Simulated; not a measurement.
# AlN (F-43m): largest Born charge in size, a third of the trace against volume, fitted and tested on a withheld row

System: AlN (F-43m), 1 N and 1 Al in the cell. From the study “Phonons of AlN (F-43m) against volume”.

Method: DFT LDA, scalar-relativistic, plane waves, PAW; PAW set soft_1. Settings shared by all rows: cutoff 420 eV. The PAW files were made for PBE; the program adapts parts of them to the functional of the run, but their partial waves stay those of PBE, an approximation that was not tested in this session. Only the zone centre was solved, so an instability at another wavevector cannot show here.

Each row is one cell with its response, relaxed at fixed volume as far as symmetry leaves anything free; energies are extrapolated to zero smearing, and E0 is that at rest; shape and atoms are relaxed in each cell where symmetry leaves them free.

Results; the value marked ? is withheld:

| volume (Å³/atom) | largest Born charge in size, a third of the trace (e) |
| --- | --- |
| 9.2098 | 2.5307 |
| 9.4144 | 2.5335 |
| 9.6191 | 2.5363 |
| 9.8238 | ? |
| 10.028 | 2.5417 |
| 10.131 | 2.5431 |
| 10.233 | 2.5444 |
| 10.438 | 2.5470 |
| 10.642 | 2.5496 |
| 10.847 | 2.5522 |

Choose a law, fit it, and give the withheld largest Born charge in size, a third of the trace (volume = 9.8238 Å³/atom).

**Law.** No simple law fixes how Z* follows the volume; over a few percent its logarithm is smooth, so a cubic in u = ln(V/10.131) is fitted. In symbols, ln Z* = c0 + c1 u + c2 u² + c3 u³, with largest Born charge in size, a third of the trace in e.

**Fit.** Least squares on 9 rows gives c0 = 0.933356, c1 = 0.051652, c2 = 0.014326 and c3 = 0.081867.

| volume (Å³/atom) | ln Z* | computed | fit | computed − fit |
| --- | --- | --- | --- | --- |
| 9.2098 | 0.9285 | 2.5307 | 2.53069 | 0.00001 |
| 9.4144 | 0.9296 | 2.5335 | 2.53352 | -0.00002 |
| 9.6191 | 0.9307 | 2.5363 | 2.53630 | 0.00000 |
| 10.028 | 0.9328 | 2.5417 | 2.54169 | 0.00001 |
| 10.131 | 0.9334 | 2.5431 | 2.54303 | 0.00007 |
| 10.233 | 0.9339 | 2.5444 | 2.54435 | 0.00005 |
| 10.438 | 0.9349 | 2.5470 | 2.54699 | 0.00001 |
| 10.642 | 0.9359 | 2.5496 | 2.54961 | -0.00001 |
| 10.847 | 0.9370 | 2.5522 | 2.55225 | -0.00005 |

At u = 0 the slope d ln Z* / d ln V is 0.0517, so Z* rises as the cell expands.

**Prediction.** At volume = 9.8238 Å³/atom, the fit gives ln Z* = 0.9318, so the law predicts 2.53902 e. The computed value is 2.5390 e, within one unit of its last digit of the prediction. The row lies between fitted rows, so this is an interpolation.

Measured cost of this study's runs, whether or not they are used above (LDA, AlN, 2 atoms, cutoff 420 eV), all on 4 threads of AMD EPYC 7B13 (Zen 3), shared host:

| run | k-mesh | runs | wall time |
| --- | --- | --- | --- |
| cell relaxation | 10×10×10 | 1 | 1.3 s |
| cell relaxation | 12×12×12 | 1 | 1.5 s |
| DFPT phonons and Raman tensors | 12×12×12 | 1 | 25 s |
| SCF | 12×12×12 | 9 | 0.42 to 0.48 s each |
| DFPT phonons | 12×12×12 | 9 | 4.3 to 5 s each |

[Hosts, paths, dates, database ids (printed as entryN), source tags and the programs' standing remarks are cut or masked in the printed files.]
